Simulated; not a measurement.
**The energy per atom of Li3Al2 (R-3m)**

Wanted: Li3Al2 (R-3m) at rest, in the settings of the defect cells.

Program: an electronic-structure code. Level of theory: plane-wave PAW DFT, r2SCAN; relaxation of a reference phase for chemical potentials; PAW set soft_1. Results are calculated unless marked as measured.

### 1. The starting structure

Symmetry: R-3m, No. 166, trigonal system. The conventional cell has a = 4.434 Å, b = 4.434 Å, c = 14.119 Å, α = 90.00°, β = 90.00°, γ = 120.00°. Li has 4 Al at 2.73 to 2.91 Å and 4 Li at 2.74 to 2.76 Å nearest. Nearest to Li lie 6 Li at 2.74 Å and 2 Al at 2.77 Å. Al has 3 Al at 2.69 Å and 5 Li at 2.73 to 2.91 Å nearest. Farther neighbours are not listed.

### 2. Reference phase

Lattice and positions are set free, within the symmetry that the program keeps.

The input, r2scan/input.yaml:

```yaml
crystal:
  lattice:
    - [2.2169471, 1.279955, 4.706365]
    - [-2.2169471, 1.279955, 4.706365]
    - [0.0, -2.55991, 4.706365]
  atoms:
    - { symbol: Li, position: [0.59778975, 0.59778975, 0.59778975] }
    - { symbol: Li, position: [0.40221025, 0.40221025, 0.40221025] }
    - { symbol: Li, position: [1.0, 0.0, 0.0] }
    - { symbol: Al, position: [0.19635183, 0.19635183, 0.19635183] }
    - { symbol: Al, position: [0.80364817, 0.80364817, 0.80364817] }
basis:
  ecutwfc: 500
  xc_grid: 2
hamiltonian:
  xc: r2scan
  pseudopotentials: { kind: paw, paw: { folder: soft_1 } }
kpoints:
  mp_grid: { grid: [10, 10, 10] }
scf:
  occupations: { method: fermi_dirac, width: 0.05 }
  max_iter: 150
output:
  forces: true
  stress: true
relax:
  f_tol: 0.01
  max_steps: 60
  cell: {}
checkpoint:
  write: "../r2scan.run"
  compress: false
  write_wavefunctions: false
  write_every: 100000
```

Started as:

```console
$ dft run input.yaml --threads 4 --pin off --max-ram 6594MiB --backend cpu --events-out ev --progress --plain --runs-dir out
```

Numbers of over 12 decimals in the logs are rounded to 6 here.

Output:

```text
[... repeated set-up lines and file paths are left out, and long positions are rounded to six places ...]
Engine: dft, x86_64-unknown-linux-gnu
Pseudopotentials: kind: paw
Pseudopotential: Li, paw, valence charge 3, recommended cutoff 500 eV (meta_gga), soft_1/Li.paw
Pseudopotential: Al, paw, valence charge 3, recommended cutoff 500 eV (meta_gga), soft_1/Al.paw
Functional definition: r2SCAN
  parameter k0 = 0.174
  parameter k1 = 0.065
  parameter a1 = 4.9479
  exchange = r2scan_x(k0 = k0, k1 = k1, a1 = a1)
  correlation = r2scan_c
Crystal: 5 atoms, lattice volume = 80.128 Å³
Basis set: ecut = 500 eV, 1991 PW (Γ), exchange–correlation on 80×80×80 points (8 copies of the dense FFT grid, shifted against one another)
Bands: 13, of which v1, the nominal top of the filled ones, is band 8 counted from 1 (7 counted from 0)
Symmetry: 12 space group operations
Space group: R-3m (ITA 166), of the structure as read, at distance tolerance 4.3e-5 Å
k-points: 116 of 1000
Non-local potential: Li, projectors of the file, l = 0: 3, l = 1: 2, l = 2: 1
Non-local potential: Al, projectors of the file, l = 0: 2, l = 1: 2, l = 2: 1
PAW form: soft (Blöchl's): semilocal exchange-correlation on the pseudo side does not see the compensation charge
PAW frozen core: Al, regenerated for the run's functional (the file was generated under x = pbe(κ = 0.804, μ = 0.219515), c = pbe(β = 0.066725))
PAW one-centre angular grid: Li, 302 points (default); XC on 295 of its mesh's 2161 points in the sphere
PAW one-centre angular grid: Al, 302 points (default); XC on 160 Gauss nodes
Initial density: superposition of atomic densities (chi_scale 0.1, normalization cell, long waves kept (reshape's long-wave potential 0.00 eV rms))
Initial wavefunctions: pseudopotential atomic-orbital guess
Functional: x = r2scan, c = r2scan; τ floored in thin density (d = 2e-4 eV/Å³)
iter 1 solved again at ethr=2.04e-3 eV; its pass at ethr=3.10e-3 eV (dr2=3.06e-1 eV) is discarded
SCF iter   1: F=—  HF=-1697.079970 eV  |F-HF|=—  |Δ(HF+E_count)|=         —  Δρ=1.77e-2  dr2=3.06e-1  dr2_τ=8.15e-3  ethr=2.04e-3  ⟨swp⟩=1.0  Hψ=12119  notcnv=0
preconditioner: auto → Kerker (q_TF=auto, 2.064 Å⁻¹)  [metal: Δε(μ)=0.049 eV  Ē_g=6.925 eV  σ=0.050 eV  W_gap=0.23  n_scr=14 (ndim 8)  ℏωp=12.4 eV  f_vac=0.000  D(μ)=0.86/eV (n_scr^D=2)]
SCF iter   2: F=—  HF=-1697.188466 eV  |F-HF|=—  |Δ(HF+E_count)|=   1.08e-1  Δρ=1.19e-2  dr2=1.42e-1  dr2_τ=5.40e-4  ethr=2.04e-3  ⟨swp⟩=2.0  Hψ=2132  notcnv=0
SCF iter   3: F=—  HF=-1697.194880 eV  |F-HF|=—  |Δ(HF+E_count)|=   6.41e-3  Δρ=1.12e-3  dr2=1.24e-3  dr2_τ=2.55e-5  ethr=9.46e-4  ⟨swp⟩=2.2  Hψ=2541  notcnv=0
SCF iter   4: F=—  HF=-1697.196170 eV  |F-HF|=—  |Δ(HF+E_count)|=   1.29e-3  Δρ=4.21e-4  dr2=2.56e-4  dr2_τ=7.31e-7  ethr=8.26e-6  ⟨swp⟩=2.2  Hψ=2025  notcnv=0
SCF iter   5: F=—  HF=-1697.196300 eV  |F-HF|=—  |Δ(HF+E_count)|=   1.30e-4  Δρ=1.32e-4  dr2=3.26e-5  dr2_τ=4.72e-8  ethr=1.71e-6  ⟨swp⟩=2.0  Hψ=1951  notcnv=0
SCF iter   6: F=—  HF=-1697.196314 eV  |F-HF|=—  |Δ(HF+E_count)|=   1.39e-5  Δρ=2.34e-5  dr2=4.57e-7  dr2_τ=3.57e-9  ethr=2.17e-7  ⟨swp⟩=2.0  Hψ=2016  notcnv=0
SCF iter   7: F=-1697.196314 eV  HF=-1697.196314 eV  |F-HF|=3.09e-8  |Δ(HF+E_count)|=   5.96e-7  Δρ=4.59e-6  dr2=1.95e-8  dr2_τ=2.59e-10  ethr=6.67e-10  ⟨swp⟩=4.2  Hψ=4242  notcnv=0
SCF 1 converged in 7 iterations: F = -1697.196314 eV  dr2 = 1.95e-8
  greatest PAW one-centre occupation: 0.999 electrons in one spin orbital (limit 2), on the Li atom at site 2 (counted from 0), in its partial waves of l = 0
relax step   1: F+E_penalty+E_count = -1697.19631418 eV  Δ(F+E_penalty+E_count) = +0.000e0 eV  max|allowed force component| = 5.231e-2 eV/Å  Δτ_max = 0.0000 Å  P = +0.364 GPa  Ω = 80.128 Å³  (7 SCF iters, dr2 threshold 1.00e-7 eV, accepted)
[... the SCF cycles and remarks between the steps are left out from here to the last step ...]
relax step   2: F+E_penalty+E_count = -1697.19413640 eV  Δ(F+E_penalty+E_count) = +2.178e-3 eV  max|allowed force component| = 1.068e-1 eV/Å  Δτ_max = 0.0435 Å  P = -0.111 GPa  Ω = 81.184 Å³  energy of the carried Pulay correction = -4.127e-5 eV  (5 SCF iters, dr2 threshold 5.00e-7 eV, rejected (line search))
relax step   3: F+E_penalty+E_count = -1697.19790799 eV  Δ(F+E_penalty+E_count) = -1.594e-3 eV  max|allowed force component| = 2.862e-3 eV/Å  Δτ_max = 0.0158 Å  P = +0.033 GPa  Ω = 80.777 Å³  energy of the carried Pulay correction = -2.548e-5 eV  (8 SCF iters, accepted)
Initial wavefunctions: pseudopotential atomic-orbital guess (no wavefunctions were taken with the density)
iter 1 solved again at ethr=3.08e-8 eV; its pass at ethr=3.10e-3 eV (dr2=4.63e-6 eV) is discarded
SCF iter   1: F=—  HF=-1697.197888 eV  |F-HF|=—  |Δ(HF+E_count)|=         —  Δρ=5.23e-5  dr2=3.96e-8  dr2_τ=6.68e-10  ethr=3.08e-8  ⟨swp⟩=2.7  Hψ=13642  notcnv=0
SCF iter   2: F=—  HF=-1697.197921 eV  |F-HF|=—  |Δ(HF+E_count)|=   3.34e-5  Δρ=2.64e-5  dr2=1.00e-8  dr2_τ=4.40e-8  ethr=2.64e-10  ⟨swp⟩=2.0  Hψ=2369  notcnv=0
SCF iter   3: F=—  HF=-1697.197933 eV  |F-HF|=—  |Δ(HF+E_count)|=   1.20e-5  Δρ=1.01e-6  dr2=1.20e-10  dr2_τ=6.13e-11  ethr=6.69e-11  ⟨swp⟩=2.0  Hψ=2396  notcnv=0
SCF iter   4: F=—  HF=-1697.197933 eV  |F-HF|=—  |Δ(HF+E_count)|=   1.56e-8  Δρ=2.41e-7  dr2=5.69e-11  dr2_τ=7.82e-13  ethr=1.00e-12  ⟨swp⟩=4.0  Hψ=4230  notcnv=0
SCF iter   5: F=-1697.197933 eV  HF=-1697.197933 eV  |F-HF|=3.41e-12  |Δ(HF+E_count)|=  2.50e-10  Δρ=4.58e-8  dr2=3.12e-12  dr2_τ=1.91e-14  ethr=1.00e-12  ⟨swp⟩=4.0  Hψ=4216  notcnv=0
SCF 4 converged in 5 iterations: F = -1697.197933 eV  dr2 = 3.12e-12
relax step   4: F+E_penalty+E_count = -1697.19793314 eV  Δ(F+E_penalty+E_count) = -2.515e-5 eV  max|allowed force component| = 2.860e-3 eV/Å  Δτ_max = 0.0000 Å  P = +0.033 GPa  Ω = 80.777 Å³  stress off target by 3.72e-2 GPa  SCF on the basis re-selected at this cell (its energy is not comparable with the rows above)  (5 SCF iters)
basis re-selected at this cell: Δ(F+E_penalty+E_count) = -2.515e-5 eV, ΔP = -0.000 GPa vs the last step (what re-selecting the basis moved, of the pressure what is left beyond the Pulay correction that the steps carried, after the strain that the cell walked [...]
SCF converged after 5 iterations
Free energy (F): -1697.197933 eV
Harris-Foulkes:  -1697.197933 eV  (|F-HF|=3.41e-12)
Internal energy: -1697.190735 eV  (E = F + TS)
E sigma→0 (E₀):  -1697.194334 eV
Entropy (-TS):   -0.007198 eV (-1.440 meV/atom)
Fermi energy:    4.207426 eV
--- Per-component energies (eV) ---
  E_band       = -254.812794
  E_kinetic    = 92.556299
  E_local      = -377.150998  (includes V_loc(G=0)·N_el)
  E_nonlocal   = -39.178102
  E_hartree    = 115.253221
  E_xc         = -94.042723
  E_vxc        = -96.410876  (∫ρ·V_xc dr)
  E_paw        = -1024.652452  (= ΣΔE_a)
  E_vpaw       = -69.256913  (= ΣTr[D̂ρ^β])
  E_aug_tail   = 0.000438  (compensation charges beyond the density's cutoff)
  E_vtau       = 4.120927  (kinetic-family band-sum trace: ∫τ·v_τ [+ j·A + Jᵃ·Aᵃ] dr)
  E_ewald      = -369.856201
  E_core_change = -0.120216  (= ΣΔE_core)
  E_smearing   = -0.007198  (= −TS)
  E_closure    = 0.000000  (closes the sum)
  Σ components = -1697.197933   (vs F -1697.197933, Δ=0.00e0)
--- Forces (eV/Å), atoms counted from 1 ---
  atom   1  Li     0.00000000     0.00000000     0.00286039
  atom   2  Li    -0.00000000    -0.00000000    -0.00286039
  atom   3  Li     0.00000000     0.00000000     0.00000000
  atom   4  Al     0.00000000    -0.00000000     0.00170961
  atom   5  Al    -0.00000000     0.00000000    -0.00170961
  max |Σ_I F_I| component: 1.39e-17 eV/Å
--- Stress (GPa, compression-positive) ---
        0.031178       0.000000      -0.000000
        0.000000       0.031178      -0.000000
       -0.000000      -0.000000       0.037186
  P = ⅓ Tr σ = 0.0332 GPa (0.332 kbar)
--- Relaxed structure (3 steps of the walk, 2 accepted, 1 SCFs on fresh bases) ---
  F+E_penalty+E_count = -1697.19793314 eV   max|allowed force component| = 2.860e-3 eV/Å   (the final SCF, on the basis selected at the relaxed cell)
  cell:  # Å, volume = 80.7773 Å³
    - [2.223480, 1.283727, 4.716638]
    - [-2.223480, 1.283727, 4.716638]
    - [0, -2.567453, 4.716638]
  atoms:
    - { symbol: Li, position: [0.596668, 0.596668, 0.596668] }
    - { symbol: Li, position: [0.403332, 0.403332, 0.403332] }
    - { symbol: Li, position: [1.0, -5.551115123125783e-17, 0.0] }
    - { symbol: Al, position: [0.196286, 0.196286, 0.196286] }
    - { symbol: Al, position: [0.803714, 0.803714, 0.803714] }
```

Elapsed: 22 s, on 4 threads of Intel Xeon Platinum 8259CL at 2.50GHz (Skylake/Cascade Lake), shared host; peak memory 0.67 GiB.

Relaxation path:

| step | energy less that of the first step (eV) | largest force component (eV/Å) | pressure (GPa) | volume (Å³) |
| --- | --- | --- | --- | --- |
| 1 | 0.0000 | 0.0523 | 0.36 | 80.13 |
| 2 | 0.0022 | 0.1068 | -0.11 | 81.18 |
| 3 | -0.0016 | 0.0029 | 0.03 | 80.78 |
| 4* | -0.0016 | 0.0029 | 0.03 | 80.78 |

Relaxation steps marked * repeat the geometry before them on a plane-wave basis chosen anew for their cell, so energy and pressure can jump there. Relaxation step 2 was tried and not accepted.

The run keeps the 12 symmetry operations that it works with, so distortions that break them were not tested.

```csv
"conventional cell, symmetrised",before,after,change
a (Å),4.434,4.447,+0.3 %
b (Å),4.434,4.447,+0.3 %
c (Å),14.119,14.150,+0.2 %
volume (Å³/atom),16.03,16.16,+0.8 %
```

The atoms that moved most (Å, as changes of fractional coordinates times the final cell):

```
atom     dx     dy      dz  length
 Li1  0.000  0.000  -0.016   0.016
 Li2  0.000  0.000   0.016   0.016
```

Final coordinates:

```xyz
5
Lattice="2.2235 1.2837 4.7166 -2.2235 1.2837 4.7166 0.0000 -2.5675 4.7166" Properties=species:S:1:pos:R:3 pbc="T T T"
Li    0.0000    0.0000    8.4428
Li    0.0000    0.0000    5.7071
Li    2.2235    1.2837    4.7166
Al    0.0000    0.0000    2.7774
Al    0.0000    0.0000   11.3725
```

Numbers from this step:

```yaml
energy_per_atom_on_the_program_s_zero: -339.4389 eV
```

The relaxation ends with a largest force component of 0.0029 eV/Å and a pressure of 0.03 GPa.

### 3. Summary of results

```
formation energy from Li (bcc) and Al (fcc) : -0.192 eV/atom
volume per atom, start and end              : 16.03 and 16.16 Å³
cell vectors at the end, lengths            : 5.370, 5.370, 5.370 Å
```

**Reading.** The cell grew by 0.8 % in volume. First to last step the energy falls by 0.002 eV, across changes of basis; the largest move, 0.016 Å, is that of Li1 and 1 other atom alike. The energy per atom is on the program's own zero and has a meaning only in differences between runs alike.

[Logs are printed without paths, hosts, clocks, repeated set-up lines and the standing remarks that a program may print on its own settings, such as how far it seeks lower states.]

[Elemental Th, Pa, Ac and Ra were run at their measured lattice, without relaxation.]

[Hosts, paths, dates, database ids (printed as entryN), source tags and the programs' standing remarks are cut or masked in the printed files.]
